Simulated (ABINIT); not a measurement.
# Beyond one shot: AgCl (Fm-3m)

How far does self-consistency move the gap of AgCl (Fm-3m)?

Main program and level: ABINIT 10.8.3; PBE and many-body steps on it, plane waves.

**1. The structure**

Symmetry: Fm-3m, No. 225, cubic system. The conventional cell has a = 5.545 Å, b = 5.545 Å, c = 5.545 Å, α = 90.00°, β = 90.00°, γ = 90.00°. Nearest to Ag lie 6 Cl at 2.77 Å. Nearest to Cl lie 6 Ag at 2.77 Å. Farther neighbours and most contacts between anions are not listed.

The cell and positions are those that the Materials Project relaxed with its own functionals (PBE, PBE+U or r2SCAN), kept fixed.

**2. Empty states on the mesh, 4×4×4 mesh, 90 bands**

This step: ABINIT 10.8.3; DFT, PBE, plane waves, norm-conserving pseudopotentials.

The sums over transitions need many empty states on a uniform mesh; this step solves for them.

Input file run.abi:

```
acell 3*1.0 Angstrom
rprim 
  0.000000000000 2.772662996800 2.772662996800
  2.772662996800 0.000000000000 2.772662996800
  2.772662996800 2.772662996800 0.000000000000
ntypat 2
znucl 47 17
natom 2
typat 1 2
xred 
  0.000000000000 0.000000000000 0.000000000000
  0.500000000000 0.500000000000 0.500000000000
pp_dirpath "pseudos"
pseudos "Ag.upf, Cl.upf"
ecut 37
ngkpt 4 4 4
nshiftk 1
shiftk 0 0 0
kptopt 1
chksymbreak 0
irdden 1
istwfk *1
nband 90
prtvol 0
optdriver 6
gwr_task "HDIAGO"
paral_kgb 0
occopt 1
indata_prefix "in"
outdata_prefix "out"
tmpdata_prefix "tmp"
```

The run is started by

```bash
OMP_NUM_THREADS=1 mpirun -n 4 abinit run.abi > log
```

What it wrote:

```text
.Version 10.8.3 of ABINIT. v10.8.2 released Aug 2026.

 Symmetries : space group Fm -3 m (#225); Bravais cF (face-center cubic)
[... echo of the input left out ...]
== DATASET  1 ==================================================================
-   mpi_nproc: 4, omp_nthreads: 1 (-1 if OMP is not activated)

--- !DatasetInfo
iteration_state: {dtset: 1, }
dimensions: {natom: 2, nkpt: 8, mband: 90, nsppol: 1, nspinor: 1, nspden: 1, mpw: 3119, }
cutoff_energies: {ecut:  37.0, pawecutdg:  -1.0, }
[...]
Indirect band gap semiconductor
 Fundamental gap:     0.913 (eV)
   VBM:     4.678 (eV) at k: [ 5.0000E-01,  0.0000E+00,  0.0000E+00]
   CBM:     5.591 (eV) at k: [ 0.0000E+00,  0.0000E+00,  0.0000E+00]
 Direct gap:         3.230 (eV) at k: [ 0.0000E+00,  0.0000E+00,  0.0000E+00]

== END DATASET(S) ==============================================================
================================================================================

 -outvars: echo values of variables after computation  --------
           etotal      0.0000000000E+00
            nband          90
             nkpt           8
          spgroup         225
 [... the other variables as echoed above ...]

 Calculation completed.
```

The job ended after 41 s (4 MPI ranks of Arm Neoverse V2, shared host; peak memory 2.3 GiB).

Numbers from this step:

| Property | Result |
| --- | --- |
| gap | 0.9128 eV |
| k of the valence top | 0.5, 0, 0 |
| k of the conduction bottom | 0, 0, 0 |
| least direct gap | 3.230 eV |
| k points computed | 8 |
| lowest point of the top converged band, above the valence top | 72.2214 eV |

On this mesh the gap is 0.913 eV.

The density comes from a self-consistent run that is not shown.

**3. Screening, 4×4×4 mesh, 82 bands, screening to 136.1 eV**

The RPA dielectric matrix is built and inverted for each q.

This step: RPA screening on PBE, plane waves, norm-conserving pseudopotentials.

run.abi, as its differences from that of step 2:

```diff
@@ -20,10 +20,11 @@
 chksymbreak 0
-irdden 1
 istwfk *1
-nband 90
-prtvol 0
-optdriver 6
-gwr_task "HDIAGO"
-paral_kgb 0
 occopt 1
+irdwfk 1
+optdriver 3
+nband 82
+ecuteps 5
+inclvkb 2
+awtr 1
+symchi 1
 indata_prefix "in"
```

What it wrote:

```text
.Version 10.8.3 of ABINIT. v10.8.2 released Aug 2026.

 Symmetries : space group Fm -3 m (#225); Bravais cF (face-center cubic)
[... echo of the input left out ...]
== DATASET  1 ==================================================================
-   mpi_nproc: 4, omp_nthreads: 1 (-1 if OMP is not activated)

--- !DatasetInfo
iteration_state: {dtset: 1, }
dimensions: {natom: 2, nkpt: 8, mband: 82, nsppol: 1, nspinor: 1, nspden: 1, mpw: 3119, }
cutoff_energies: {ecut:  37.0, pawecutdg:  -1.0, }
electrons: {nelect:   2.60000000E+01, charge:   0.00000000E+00, occopt:   1.00000000E+00, tsmear:   1.00000000E-02, }

 SCREENING: Calculation of the susceptibility and dielectric matrices

 Based on a program developped by R.W. Godby, V. Olevano, G. Onida, and L. Reining.
 Incorporated in ABINIT by V. Olevano, G.-M. Rignanese, and M. Torrent.
.Using double precision arithmetic ; gwpc =  8

[... cell and pseudopotentials left out ...]
--------------------------------------------------------------------------------

 ==== K-mesh for the wavefunctions ====
 Number of points in the irreducible wedge :     8
[... list of points left out ...]
 Together with 48 symmetry operations and time-reversal symmetry
 yields    64 points in the full Brillouin Zone.

 ==== Q-mesh for the screening function ====
 Number of points in the irreducible wedge :     8
[... list of points left out ...]
 Together with 48 symmetry operations and time-reversal symmetry
 yields    64 points in the full Brillouin Zone.

 setmesh: FFT mesh size selected  =    27x   27x   27
          total number of points  =        19683

 vcoul_init : cutoff-mode = AUXILIARY_FUNCTION
 q-points for optical limit:   1
     1)      0.000010    0.000020    0.000030

- screening: taking advantage of time-reversal symmetry
- Maximum band index for partially occupied states nbvw = 13
- Remaining bands to be divided among processors   nbcw = 69
- Number of bands treated by each node ~17

 Number of electrons calculated from density =   26.0000; Expected =   26.0000
 average of density, n =  0.090376
 r_s =    1.3824
 omega_plasma =   28.9990 [eV]

 calculating chi0 at frequencies [eV] :
  1    0.000000E+00    0.000000E+00
  2    0.000000E+00    2.899902E+01

--------------------------------------------------------------------------------
  q-point number  1        q = ( 0.000000, 0.000000, 0.000000) [r.l.u.]
--------------------------------------------------------------------------------
[... chi0 elements left out ...]
 For q-point:  0.000010 0.000020 0.000030
  dielectric constant =   5.2833
  dielectric constant without local fields =   5.7327

  Average fulfillment of the sum rule on Im[epsilon] for q-point    1 :     57.76  [%]
[... wings left out ...]
  q-point number  2        q = ( 0.250000, 0.000000, 0.000000) [r.l.u.]
--------------------------------------------------------------------------------
[... chi0 elements left out ...]
  Average fulfillment of the sum rule on Im[epsilon] for q-point    2 :     72.55  [%]

 [... 6 further q-points ...]
```

Elapsed: 15 s, on 4 MPI ranks; peak memory 0.67 GiB; 59 s of CPU time.

Numbers from this step:

```yaml
eps_infinity_with_local_fields_on_this_mesh_along_the_program_s_q_direction: 5.283
the_same_without_local_fields: 5.733
plasma_frequency: 29.00 eV
plane_waves_in_the_screening_matrix: 169
```

Local fields lower ε∞ by 8 %. On a Γ-centred mesh this coarse the value itself is usually too large, while a short band sum pulls it down.

**4. G0W0**

The self-energy is evaluated for the states that the input lists, and the levels follow from it, in one-shot runs by the linearised quasiparticle equation.

This step: G0W0 on PBE, plane waves, norm-conserving pseudopotentials.

run.abi, as its differences from that of step 3:

```diff
@@ -23,8 +23,17 @@
 irdwfk 1
-optdriver 3
+optdriver 4
 nband 82
+gwcalctyp 0
+ecutsigx 37
+symsigma 1
+nkptgw 2
+kptgw 
+  0.5000000000 0.0000000000 0.0000000000
+  0.0000000000 0.0000000000 0.0000000000
+bdgw 
+  12 15
+  11 17
 ecuteps 5
-inclvkb 2
-awtr 1
-symchi 1
+irdscr 1
+ppmodel 1
 indata_prefix "in"
```

What it wrote:

```text
.Version 10.8.3 of ABINIT. v10.8.2 released Aug 2026.

 Symmetries : space group Fm -3 m (#225); Bravais cF (face-center cubic)
[... echo of the input left out ...]
== DATASET  1 ==================================================================
-   mpi_nproc: 4, omp_nthreads: 1 (-1 if OMP is not activated)

--- !DatasetInfo
iteration_state: {dtset: 1, }
dimensions: {natom: 2, nkpt: 8, mband: 82, nsppol: 1, nspinor: 1, nspden: 1, mpw: 3119, }
cutoff_energies: {ecut:  37.0, pawecutdg:  -1.0, }
electrons: {nelect:   2.60000000E+01, charge:   0.00000000E+00, occopt:   1.00000000E+00, tsmear:   1.00000000E-02, }

 SIGMA: Calculation of the GW corrections

 Based on a program developped by R.W. Godby, V. Olevano, G. Onida, and L. Reining.
 Incorporated in ABINIT by V. Olevano, G.-M. Rignanese, and M. Torrent.
.Using double precision arithmetic ; gwpc =  8

[... cell and pseudopotentials left out ...]
--------------------------------------------------------------------------------

 ==== K-mesh for the wavefunctions ====
 Number of points in the irreducible wedge :     8
[... list of points left out ...]
 Together with 48 symmetry operations and time-reversal symmetry
 yields    64 points in the full Brillouin Zone.

 ==== Q-mesh for screening function ====
 Number of points in the irreducible wedge :     8
[... list of points left out ...]
 Together with 48 symmetry operations and time-reversal symmetry
 yields    64 points in the full Brillouin Zone.

 vcoul_init : cutoff-mode = AUXILIARY_FUNCTION
 q-points for optical limit:   1
     1)      0.000010    0.000020    0.000030
 setmesh: FFT mesh size selected  =    45x   45x   45
          total number of points  =        91125

 Number of electrons calculated from density =   26.0000; Expected =   26.0000
 average of density, n =  0.090376
 r_s =    1.3824
 omega_plasma =   28.9990 [eV]

 === KS Band Gaps ===
  >>>> For spin  1
   Minimum direct gap =   3.2296 [eV], located at k-point      :   0.0000  0.0000  0.0000
   Fundamental gap    =   0.9128 [eV], Top of valence bands at :   0.5000  0.0000  0.0000
                                       Bottom of conduction at :   0.0000  0.0000  0.0000
 SIGMA fundamental parameters:
 PLASMON POLE MODEL  1
 number of plane-waves for SigmaX                 3119
 number of plane-waves for SigmaC and W            169
 number of plane-waves for wavefunctions          3119
 number of bands                                    82
 number of independent spin polarizations            1
 number of spinorial components                      1
 number of k-points in IBZ                           8
 number of q-points in IBZ                           8
 number of symmetry operations                      48
 number of k-points in BZ                           64
 number of q-points in BZ                           64
 number of frequencies for dSigma/dE                 9
 frequency step for dSigma/dE [eV]                0.25
 number of omega for Sigma on real axis              0
 max omega for Sigma on real axis  [eV]           0.00
 zcut for avoiding poles [eV]                     0.10

 EPSILON^-1 parameters (SCR file):
 dimension of the eps^-1 matrix on file            169
 dimension of the eps^-1 matrix used               169
 number of plane-waves for wavefunctions          3119
 number of bands                                    82
 number of q-points in IBZ                           8
 number of frequencies                               2
 number of real frequencies                          1
 number of imag frequencies                          1

 matrix elements of self-energy operator (all in [eV])

 Perturbative Calculation

--- !SelfEnergy_ee
iteration_state: {dtset: 1, }
kpoint     : [   0.500,    0.000,    0.000, ]
spin       : 1
KS_gap     :    4.239
QP_gap     :    5.277
Delta_QP_KS:    1.038
data: !SigmaeeData |
     Band     E0 <VxcDFT>   SigX SigC(E0)      Z dSigC/dE  Sig(E)    E-E0       E
       12   4.678 -21.528 -26.456   3.970   0.799  -0.252 -22.293  -0.765   3.913
       13   4.678 -21.528 -26.456   3.970   0.799  -0.252 -22.293  -0.765   3.913
       14   8.917  -9.095  -4.868  -3.901   0.837  -0.194  -8.821   0.273   9.191
       15  11.220 -13.713  -7.715  -4.869   0.805  -0.243 -12.804   0.909  12.129

--- !SelfEnergy_ee
iteration_state: {dtset: 1, }
kpoint     : [   0.000,    0.000,    0.000, ]
spin       : 1
KS_gap     :    3.230
QP_gap     :    4.626
Delta_QP_KS:    1.396
data: !SigmaeeData |
     Band     E0 <VxcDFT>   SigX SigC(E0)      Z dSigC/dE  Sig(E)    E-E0       E
       11   2.361 -14.534 -18.755   2.979   0.792  -0.263 -15.518  -0.984   1.378
       12   2.361 -14.534 -18.755   2.979   0.792  -0.263 -15.518  -0.984   1.378
       13   2.361 -14.534 -18.755   2.979   0.792  -0.263 -15.518  -0.984   1.378
       14   5.591 -10.854  -6.572  -3.786   0.831  -0.204 -10.442   0.412   6.003
       15  15.379 -12.290  -6.936  -4.316   0.822  -0.217 -11.437   0.853  16.232
       16  15.379 -12.290  -6.936  -4.316   0.822  -0.217 -11.437   0.853  16.232
       17  15.379 -12.290  -6.936  -4.316   0.822  -0.217 -11.437   0.853  16.232

== END DATASET(S) ==============================================================
================================================================================

 -outvars: echo values of variables after computation  --------
           etotal      0.0000000000E+00
            nband          82
             nkpt           8
          spgroup         225
 [... the other variables as echoed above ...]

 Calculation completed.
```

Elapsed: 5.4 s, on 4 MPI ranks; peak memory 0.73 GiB.

Numbers from this step:

| Item | Value |
| --- | --- |
| G0W0 gap on the points computed | 2.090 eV |
| starting gap on the mesh | 0.9128 eV |
| k of the valence top | 0.5, 0, 0 |
| k of the conduction bottom | 0, 0, 0 |
| Z at the valence top | 0.799 |
| Z at the conduction bottom | 0.831 |
| least direct G0W0 gap on the computed points | 4.625 eV |

The gap on the mesh goes from 0.91 eV to 2.09 eV, a correction of +1.18 eV.

**5. QSGW, cycle 1**

This step: QSGW on PBE, plane waves, norm-conserving pseudopotentials.

run.abi, as its differences from that of step 4:

```diff
@@ -25,12 +25,24 @@
 nband 82
-gwcalctyp 0
+gwcalctyp 28
 ecutsigx 37
-symsigma 1
-nkptgw 2
+symsigma 0
+nkptgw 8
 kptgw 
+  0.0000000000 0.0000000000 0.0000000000
+  0.2500000000 0.0000000000 0.0000000000
   0.5000000000 0.0000000000 0.0000000000
-  0.0000000000 0.0000000000 0.0000000000
+  0.2500000000 0.2500000000 0.0000000000
+  0.5000000000 0.2500000000 0.0000000000
+  -0.2500000000 0.2500000000 0.0000000000
+  0.5000000000 0.5000000000 0.0000000000
+  -0.2500000000 0.5000000000 0.2500000000
 bdgw 
-  12 15
-  11 17
+  6 21
+  6 21
+  6 21
+  6 21
+  6 21
+  6 21
+  6 21
+  6 21
 ecuteps 5
@@ -38,2 +50,3 @@
 ppmodel 1
+rhoqpmix 0.3
 indata_prefix "in"
```

What it wrote:

```text
.Version 10.8.3 of ABINIT. v10.8.2 released Aug 2026.

 Symmetries : space group Fm -3 m (#225); Bravais cF (face-center cubic)
[... echo of the input left out ...]
== DATASET  1 ==================================================================
-   mpi_nproc: 4, omp_nthreads: 1 (-1 if OMP is not activated)

--- !DatasetInfo
iteration_state: {dtset: 1, }
dimensions: {natom: 2, nkpt: 8, mband: 82, nsppol: 1, nspinor: 1, nspden: 1, mpw: 3119, }
cutoff_energies: {ecut:  37.0, pawecutdg:  -1.0, }
electrons: {nelect:   2.60000000E+01, charge:   0.00000000E+00, occopt:   1.00000000E+00, tsmear:   1.00000000E-02, }

 SIGMA: Calculation of the GW corrections

 Based on a program developped by R.W. Godby, V. Olevano, G. Onida, and L. Reining.
 Incorporated in ABINIT by V. Olevano, G.-M. Rignanese, and M. Torrent.
.Using double precision arithmetic ; gwpc =  8

[... cell and pseudopotentials left out ...]
--------------------------------------------------------------------------------

 ==== K-mesh for the wavefunctions ====
 Number of points in the irreducible wedge :     8
[... list of points left out ...]
 Together with 48 symmetry operations and time-reversal symmetry
 yields    64 points in the full Brillouin Zone.

 ==== Q-mesh for screening function ====
 Number of points in the irreducible wedge :     8
[... list of points left out ...]
 Together with 48 symmetry operations and time-reversal symmetry
 yields    64 points in the full Brillouin Zone.

 vcoul_init : cutoff-mode = AUXILIARY_FUNCTION
 q-points for optical limit:   1
     1)      0.000010    0.000020    0.000030
 setmesh: FFT mesh size selected  =    45x   45x   45
          total number of points  =        91125

 Number of electrons calculated from density =   26.0000; Expected =   26.0000
[...]
spin       : 1
KS_gap     :    4.251
QP_gap     :    6.288
Delta_QP_KS:    2.036
data: !SigmaeeData |
     Band     E_DFT   <VxcDFT>   E(N-1)  <Hhartree>   SigX  SigC[E(N-1)]    Z     dSigC/dE  Sig[E(N)]  DeltaE  E(N)_pert E(N)_diago
[...]
--- !SelfEnergy_ee
iteration_state: {dtset: 1, }
kpoint     : [  -0.250,    0.500,    0.250, ]
spin       : 1
KS_gap     :    5.372
QP_gap     :    7.362
Delta_QP_KS:    1.990
data: !SigmaeeData |
     Band     E_DFT   <VxcDFT>   E(N-1)  <Hhartree>   SigX  SigC[E(N-1)]    Z     dSigC/dE  Sig[E(N)]  DeltaE  E(N)_pert E(N)_diago
[...]
20    19.326   -12.241    19.326    31.567    -5.355    -5.408     1.000     0.000   -10.763     1.477    20.804    20.804
       21    20.748   -13.349    20.748    34.096    -6.511    -5.526     1.000     0.000   -12.037     1.312    22.059    22.077

 New Fermi energy :        1.802273E-01 Ha ,    4.904235E+00 eV

 === QP Band Gaps ===
  >>>> For spin  1
   Minimum direct gap =   4.9675 [eV], located at k-point      :   0.0000  0.0000  0.0000
   Fundamental gap    =   2.3659 [eV], Top of valence bands at :   0.5000  0.0000  0.0000
                                       Bottom of conduction at :   0.0000  0.0000  0.0000

 writing QP data on file : out_QPS

 Convergence of QP corrections
 >>>>> For spin  1 <<<<<
.  kptgw no:  1; Maximum DeltaE = (   0.000   0.000) for band index:  1
.  kptgw no:  2; Maximum DeltaE = (   0.877  -0.001) for band index:  3
.  kptgw no:  3; Maximum DeltaE = (   0.904  -0.000) for band index:  1
[...]
.  kptgw no:  7; Maximum DeltaE = (   0.605  -0.002) for band index: 16
.  kptgw no:  8; Maximum DeltaE = (   0.782   0.001) for band index:  2

== END DATASET(S) ==============================================================
================================================================================

 -outvars: echo values of variables after computation  --------
           etotal      0.0000000000E+00
            nband          82
             nkpt           8
          spgroup         225
 [... the other variables as echoed above ...]

 Calculation completed.
```

Run time: 2 min. Hardware: 4 MPI ranks; peak memory 1.5 GiB.

Numbers from this step:

| Item | Value |
| --- | --- |
| quasiparticle gap on the mesh | 2.366 eV |
| gap of the density functional on the mesh | 0.9128 eV |
| k of the valence top | 0.5, 0, 0 |
| k of the conduction bottom | 0, 0, 0 |
| Z at the valence top | 1 |
| Z at the conduction bottom | 1 |
| least direct quasiparticle gap on the computed points | 4.967 eV |

Against G0W0 in ABINIT (4×4×4 mesh, 82 bands, screening to 136.1 eV, Godby-Needs plasmon pole), the gap moves by +0.276 eV.

[end of part 1 of 3]

[Paths, hosts, dates, memory and timing lines, banners, echoed tables and standing remarks are left out of the program output.]

[Logs are printed without paths, hosts, clocks, repeated set-up lines and the standing remarks that a program may print on its own settings, such as how far it seeks lower states.]

[Runs of the session that timed out or met a known fault of the program may be left out.]

[Hosts, paths, dates, database ids (printed as entryN), source tags and the programs' standing remarks are cut or masked in the printed files.]

[G0W0 gaps are taken among the corrected bands and points alone; a level outside them can change the order at an edge.]

[Where the unnamed code stands beside ABINIT at settings called matched, ABINIT's density can come from a denser mesh and the files from another edition; pairs whose starting gaps differed by over 0.03 eV were left out, so agreement reads better than it is.]
